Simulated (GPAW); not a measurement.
**KI: plasmons and their dispersion**

Aim: the loss function of KI against energy and momentum transfer, as electron energy-loss or inelastic X-ray scattering sees it.

Calculated with GPAW 26.7.0; DFT, LDA, plane-wave PAW (GPAW data sets), scalar-relativistic, RPA, finite momentum transfer.

### Step 1. Starting point

Symmetry: Fm-3m, No. 225, cubic system. Conventional cell: a = 7.066 Å, b = 7.066 Å, c = 7.066 Å, α = 90.00°, β = 90.00°, γ = 90.00°. Nearest to I lie 6 K at 3.53 Å. Nearest to K lie 6 I at 3.53 Å. Farther neighbours and most contacts between anions are not listed.

Coordinates:

```
I K
1.0
     0.00000    3.53277    3.53277
     3.53277    0.00000    3.53277
     3.53277    3.53277    0.00000
I K
1 1
Direct
  0.50000 0.50000 0.50000
  0.00000 0.00000 0.00000
```

### Step 2. Ground state

The self-consistent density comes first; it also tells whether there is a gap, which decides the occupations and the need for a Drude term.

This step: DFT, LDA, plane-wave PAW (GPAW data sets), scalar-relativistic, ground state (GPAW 26.7.0).

Input file gs.py:

```python
from ase import Atoms
from ase.dft.bandgap import bandgap
from gpaw import GPAW, PW, FermiDirac

atoms = Atoms(['I', 'K'],
              cell=[[0.000000000000, 3.532775000000, 3.532775000000],
                    [3.532775000000, 0.000000000000, 3.532775000000],
                    [3.532775000000, 3.532775000000, 0.000000000000]],
              scaled_positions=[[0.500000000000, 0.500000000000, 0.500000000000],
                                [0.000000000000, 0.000000000000, 0.000000000000]],
              pbc=[True, True, True])
atoms.calc = GPAW(mode=PW(400), xc='LDA', kpts={'size': (6, 6, 6), 'gamma': True},
                  occupations=FermiDirac(0.05), maxiter=150, txt='gs.txt')
print('energy (eV)', atoms.get_potential_energy())
print('Fermi level (eV)', atoms.calc.get_fermi_level())
print('valence electrons', atoms.calc.get_number_of_electrons())
print('gap (eV)', bandgap(atoms.calc, output=None)[0])
print('direct gap (eV)', bandgap(atoms.calc, direct=True, output=None)[0])
atoms.calc.write('gs.gpw')
```

The run is started by

```console
OMP_NUM_THREADS=1 python gs.py
```

Numbers of over 12 decimals in the logs are rounded to 6 here.

Output:

```text
__  _  _
 | _ |_)|_||  |
 |__||  | ||/\| - 26.7.0

Versions:
  Python: 3.12.14
  ASE:    3.29.0
  Numpy:  2.5.5
  Scipy:  1.18.1
  Libxc:  7.0.0

Input parameters:
  mode=PW(ecut=400.0),
  kpts=MonkhorstPack(size=(6, 6, 6), gamma=True),
  maxiter=150,
  occupations=Occupations(name='fermi-dirac', width=0.05, fixmagmom=False),
  xc=XC(name='LDA')

Diagonalizing LCAO Hamiltonian
Converting LCAO to pw mode

[...]
|          1 |       -11.677 |     2.000 |
|          2 |       -11.677 |     2.000 |
[...]
|          7 |         0.206 |     2.000 |
|          8 |         3.821 |     0.000 |

Gap: 3.615 eV
Transition (v -> c):
  (s=0, k=0, n=7, [0.00, 0.00, 0.00]) -> (s=0, k=0, n=8, [0.00, 0.00, 0.00])
No difference between direct/indirect transitions

--- standard output ---
energy (eV) -6.279460
Fermi level (eV) 1.872143
valence electrons 16.0
gap (eV) 3.615188
direct gap (eV) 3.615188
[key lines of the parts left out:]
Converged in 8 steps
Free energy:      -6.279460
dipole moment: (-25.669008, -25.669008, -25.669008)  # |e|*Ang
```

Run time: 5.2 s. Hardware: 1 thread of Arm Neoverse V1, shared host; peak memory 0.14 GiB.

Numbers from this step:

| Property | Result |
| --- | --- |
| energy | -6.279 eV |
| Fermi energy | 1.872 eV |
| gap on the k-mesh | 3.615 eV |
| direct gap on the mesh | 3.615 eV |
| electrons | 16 |

There is a gap, 3.62 eV on this mesh (points off the mesh can give less).

### Step 3. Bands for the response

The response needs many more empty bands than the density does.

This step: DFT, LDA, plane-wave PAW (GPAW data sets), scalar-relativistic, bands at fixed density (GPAW 26.7.0).

Input file nscf.py:

```python
from ase.dft.bandgap import bandgap
from gpaw import GPAW, FermiDirac

calc = GPAW('gs.gpw').fixed_density(kpts={'size': (10, 10, 10), 'gamma': True}, nbands=56, convergence={'bands': 50},
                                    occupations=FermiDirac(0.001), txt='nscf.txt')
print('gap (eV)', bandgap(calc, output=None)[0])
print('direct gap (eV)', bandgap(calc, direct=True, output=None)[0])
print('top band over the Fermi level (eV)', min(calc.get_eigenvalues(kpt=k)[49] for k in range(len(calc.get_ibz_k_points()))) - calc.get_fermi_level())
calc.write('full.gpw', mode='all')
```

The run is started by

```console
OMP_NUM_THREADS=1 python nscf.py
```

Output:

```text
Diagonalizing LCAO Hamiltonian
Converting LCAO to pw mode
convergence criteria:
- Maximum integral of absolute [eigenst]ate change: 4e-08 eV^2 / valence electron
maximum number of iterations: 150

SCF iterations
|iter     |      energy | eigst |  dens |
|iter:   1||             | +3.79 |       |
|iter:   2||             | +2.53 |       |
|iter:   3||             | +1.43 |       |
[...]
|iter:  11||             | -6.29 |       |
|iter:  12||             | -7.01 |       |
|iter:  13||             | -7.51c|       |
SCF steps: 13
  __  _  _
 | _ |_)|_||  |
 |__||  | ||/\| - 26.7.0

Versions:
  Python: 3.12.14
  ASE:    3.29.0
  Numpy:  2.5.5
  Scipy:  1.18.1
  Libxc:  7.0.0

Input parameters:
  mode=PW(ecut=400.0),
  convergence={'bands': 50},
  gpts=array([24, 24, 24]),
  kpts=MonkhorstPack(size=(10, 10, 10), gamma=True),
  maxiter=150,
  nbands=56,
  occupations=Occupations(name='fermi-dirac', width=0.001, fixmagmom=False),
  parallel={},
  xc=XC(name='LDA')

--- standard output ---
gap (eV) 3.615188
direct gap (eV) 3.615188
top band over the Fermi level (eV) 29.541916
```

It took 1.7 min on 1 thread; peak memory 0.22 GiB.

### Step 4. Loss at finite momentum

At finite momentum transfer the loss function −Im 1/ε shows plasmons and single-particle transitions.

This step: DFT, LDA, plane-wave PAW (GPAW data sets), scalar-relativistic, RPA, finite momentum transfer (GPAW 26.7.0).

Input file eels.py:

```python
import numpy as np
from gpaw.response.df import DielectricFunction

df = DielectricFunction('full.gpw', frequencies={'type': 'nonlinear', 'domega0': 0.03, 'omega2': 8},
                        ecut=80,
                        eta=0.2,
                        nbands=50,
                        txt='df.txt')
for i, q_c in enumerate([[0.0000000000, 0.0000000000, 0.1000000000], [0.0000000000, 0.0000000000, 0.2000000000], [0.0000000000, 0.0000000000, 0.3000000000], [0.0000000000, 0.0000000000, 0.5000000000], [0.0000000000, 0.0000000000, 0.8000000000], [0.0000000000, 0.0000000000, 1.0000000000]]):
    df.get_eels_spectrum(xc='RPA', q_c=np.array(q_c), filename=f'eels_{i}.csv')
```

The run is started by

```console
OMP_NUM_THREADS=1 python eels.py
```

Output:

```text
Using integrator: PointIntegrator
NonLinearFrequencyDescriptor(from 0.000 to 62.066 eV, 492 points)
Nonperiodic BCs:  [False False False]
Using integrator: PointIntegrator
NonLinearFrequencyDescriptor(from 0.000 to 62.066 eV, 492 points)
Nonperiodic BCs:  [False False False]

Calculating chi0 body with:
    Ground state adapter containing:
    Number of spins: 1
    Number of kpoints: 1000
    Number of irreducible kpoints: 47
    Number of completely occupied states: 8
    Number of partially occupied states: 8

    Linear response parametrization:
    q_c: [0.0, 0.0, 0.1]
    Number of frequency points: 492
    Planewave cutoff: 80.0
    Number of bands: 50
    Number of planewaves: 153
    Broadening (eta): 0.2

Integrating chi0 body.

Symmetries of q_c:
    Direct symmetries (Uq -> q): 6
    Indirect symmetries (TUq -> q): 0
In total 6 allowed symmetries.

220 groups of equivalent kpoints. 78.0% reduction.

Integral kind: spectral function
```

The job ended after 2.5 min (1 thread; peak memory 0.73 GiB).

Read-outs, printed or worked out from the files:

```
centre of weight of the strongest loss peak in the window : 11.17 eV
```

The loss function −Im 1/ε(q,E) has structure finer than the step of the table below, so its rows give means over 1 eV, whole bins alone (the curve runs from 0 to 29.5 eV). Peaks (eV: height): q = 0.15 Å⁻¹ 11.5: 1.55, 14.8: 0.861, 21.0: 0.748, 23.4: 0.754; q = 0.31 Å⁻¹ 11.3: 1.43, 14.9: 0.885, 19.4: 0.707, 23.4: 0.734; q = 0.46 Å⁻¹ 11.3: 1.22, 14.8: 0.837, 19.4: 0.728, 23.4: 0.699; q = 0.77 Å⁻¹ 11.2: 0.801, 14.6: 0.690, 17.4: 0.774, 19.3: 0.760; q = 1.23 Å⁻¹ 11.5: 0.446, 19.2: 0.669, 20.8: 0.757, 23.4: 0.625.

The momentum lies along (0.58, 0.58, -0.58); shown as far as the bands summed reach, 29 eV. Table of loss function −Im 1/ε(q,E) by energy loss; means over each step:

| energy loss (eV) | q = 0.15 Å⁻¹ | q = 0.31 Å⁻¹ | q = 0.46 Å⁻¹ | q = 0.77 Å⁻¹ | q = 1.23 Å⁻¹ |
| --- | --- | --- | --- | --- | --- |
| 1 | 0.00190 | 0.00175 | 0.00156 | 0.00116 | 7.0e-4 |
| 2 | 0.00428 | 0.00390 | 0.00342 | 0.00249 | 0.00151 |
| 3 | 0.00884 | 0.00748 | 0.00622 | 0.00430 | 0.00260 |
| 4 | 0.0352 | 0.0258 | 0.0153 | 0.00778 | 0.00532 |
| 5 | 0.0725 | 0.0654 | 0.0540 | 0.0230 | 0.0126 |
| 6 | 0.173 | 0.152 | 0.124 | 0.0773 | 0.0429 |
| 7 | 0.272 | 0.258 | 0.234 | 0.160 | 0.0891 |
| 8 | 0.302 | 0.286 | 0.263 | 0.206 | 0.122 |
| 9 | 0.348 | 0.343 | 0.333 | 0.285 | 0.155 |
| 10 | 0.720 | 0.686 | 0.627 | 0.461 | 0.211 |
| 11 | 1.19 | 1.14 | 1.03 | 0.716 | 0.328 |
| 12 | 0.763 | 0.678 | 0.581 | 0.400 | 0.237 |
| 13 | 0.422 | 0.437 | 0.439 | 0.381 | 0.192 |
| 14 | 0.594 | 0.570 | 0.547 | 0.492 | 0.285 |
| 15 | 0.777 | 0.772 | 0.745 | 0.615 | 0.350 |
| 16 | 0.599 | 0.615 | 0.637 | 0.631 | 0.414 |
| 17 | 0.608 | 0.636 | 0.676 | 0.724 | 0.527 |
| 18 | 0.576 | 0.601 | 0.634 | 0.665 | 0.499 |
| 19 | 0.586 | 0.619 | 0.653 | 0.701 | 0.594 |
| 20 | 0.608 | 0.616 | 0.629 | 0.657 | 0.576 |
| 21 | 0.667 | 0.650 | 0.631 | 0.644 | 0.684 |
| 22 | 0.425 | 0.436 | 0.455 | 0.485 | 0.489 |
| 23 | 0.555 | 0.541 | 0.524 | 0.524 | 0.601 |
| 24 | 0.542 | 0.525 | 0.512 | 0.513 | 0.549 |
| 25 | 0.513 | 0.503 | 0.495 | 0.495 | 0.544 |
| 26 | 0.526 | 0.511 | 0.494 | 0.465 | 0.456 |
| 27 | 0.389 | 0.389 | 0.386 | 0.377 | 0.395 |
| 28 | 0.348 | 0.349 | 0.351 | 0.355 | 0.387 |

### Step 5. Results

- centre of weight of the strongest loss peak in the window (loss at finite momentum, q = 0.15 per Å): 11.2 eV

In words: At q = 0.15 Å⁻¹ the loss function has distinct maxima near 11.4 eV, 14.8 eV, 20.9 eV and 23.4 eV. Loss at finite momentum: the centre of weight of the main loss peak, taken over the points above half height, moves from 11.2 eV at q = 0.15 Å⁻¹ to 11.1 eV at 0.46 Å⁻¹. Heights and fine structure depend on the k-mesh and the broadening typed. Spin-orbit coupling is left out although heavy atoms are present. The window ends at 29 eV, and stronger loss can lie above it. Excitons are missing, and the LDA gap sets the onset of loss too low as a rule. Besides steps told in other documents, this task had 1 step that the program refused or didn't finish; those not told in a step above aren't shown.

[Machine, clock and banner lines and Python warnings are left out of the logs.]

[Logs are printed without paths, hosts, clocks, repeated set-up lines and the standing remarks that a program may print on its own settings, such as how far it seeks lower states.]

[Hosts, paths, dates, database ids (printed as entryN), source tags and the programs' standing remarks are cut or masked in the printed files.]
